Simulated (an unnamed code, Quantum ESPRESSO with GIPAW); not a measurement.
# Reading a 29Si spectrum of BaAl2Si2O8

A crystal of composition BaAl2Si2O8 (one database entry, not always the ambient form) has the 29Si spectrum and parameters below, calculated by GIPAW (PBEsol; shifts against TMS, scatter of the reference line 2 ppm; spans on the shift scale).

Simulated spectrum: 29Si static powder, 14.1 T (119.4 MHz), lines broadened by 0.8 ppm; rigid lattice, with dipolar and J couplings left out.

δ (ppm), intensity and a bar:
```
    -78.4       0.00 
    -79.1       0.00 
    -79.9       0.01 
    -80.7       0.02 
    -81.4       0.05 ##
    -82.2       0.75 ######################
    -82.5       1.00 ##############################
    -82.9       0.79 ########################
    -83.6       0.53 ################
    -84.4       0.42 #############
    -85.2       0.36 ###########
    -85.9       0.32 ##########
    -86.7       0.29 #########
    -87.5       0.27 ########
    -88.2       0.25 ########
    -88.9       0.24 #######
    -89.7       0.22 #######
    -90.5       0.21 ######
    -91.2       0.21 ######
    -92.0       0.20 ######
    -92.7       0.19 ######
    -93.5       0.18 #####
    -94.2       0.18 #####
    -95.0       0.17 #####
    -95.8       0.17 #####
    -96.5       0.16 #####
    -97.3       0.16 #####
    -98.0       0.15 #####
    -98.7       0.14 ####
    -99.5       0.05 ##
   -100.3       0.01 
   -101.0       0.00 
   -101.8       0.00 
   -102.5       0.00 
   -103.3       0.00
```

Most prominent maxima (ppm: height): -82.5: 1.00.

| line | δ_iso (ppm) | relative area | span (ppm) | skew |
| --- | --- | --- | --- | --- |
| A | -88.0 | 1 | 17.1 | 1.00 |

Q: What surrounds each Si site, and how symmetric is it?

A: skew ±1 point to an axis of order three or more.  The structure behind these values (space group P-3m1; other structures could give like values):

| line | surroundings | neighbours | bonds (Å) | site symmetry |
| --- | --- | --- | --- | --- |
| A | SiO4, Q4(4Al) | 4 | 1.60 to 1.64 | 3m |

Wall times in the study that this comes from, which may hold more runs than are used here (PBEsol, BaAl2Si2O8, 13 atoms, k-mesh 4×4×3, cutoff 55 Ry), all on 4 MPI ranks of Arm Neoverse V2, shared host:

| program | run | wall time |
| --- | --- | --- |
| Quantum ESPRESSO's pw.x | SCF | 2.6 min |
| Quantum ESPRESSO's gipaw.x | NMR shieldings | 10 min |

Each time is that of one step. Some steps read the files of earlier runs, which need not all be listed here.

[Banner, clock, file and message-heading lines were taken out of the pw.x and gipaw.x logs.]

[Logs are printed without paths, hosts, clocks, repeated set-up lines and the standing remarks that a program may print on its own settings, such as how far it seeks lower states.]

[Hosts, paths, dates, database ids (printed as entryN), source tags and the programs' standing remarks are cut or masked in the printed files.]

[This study's Quantum ESPRESSO runs used a patched development version (8.0dev).]
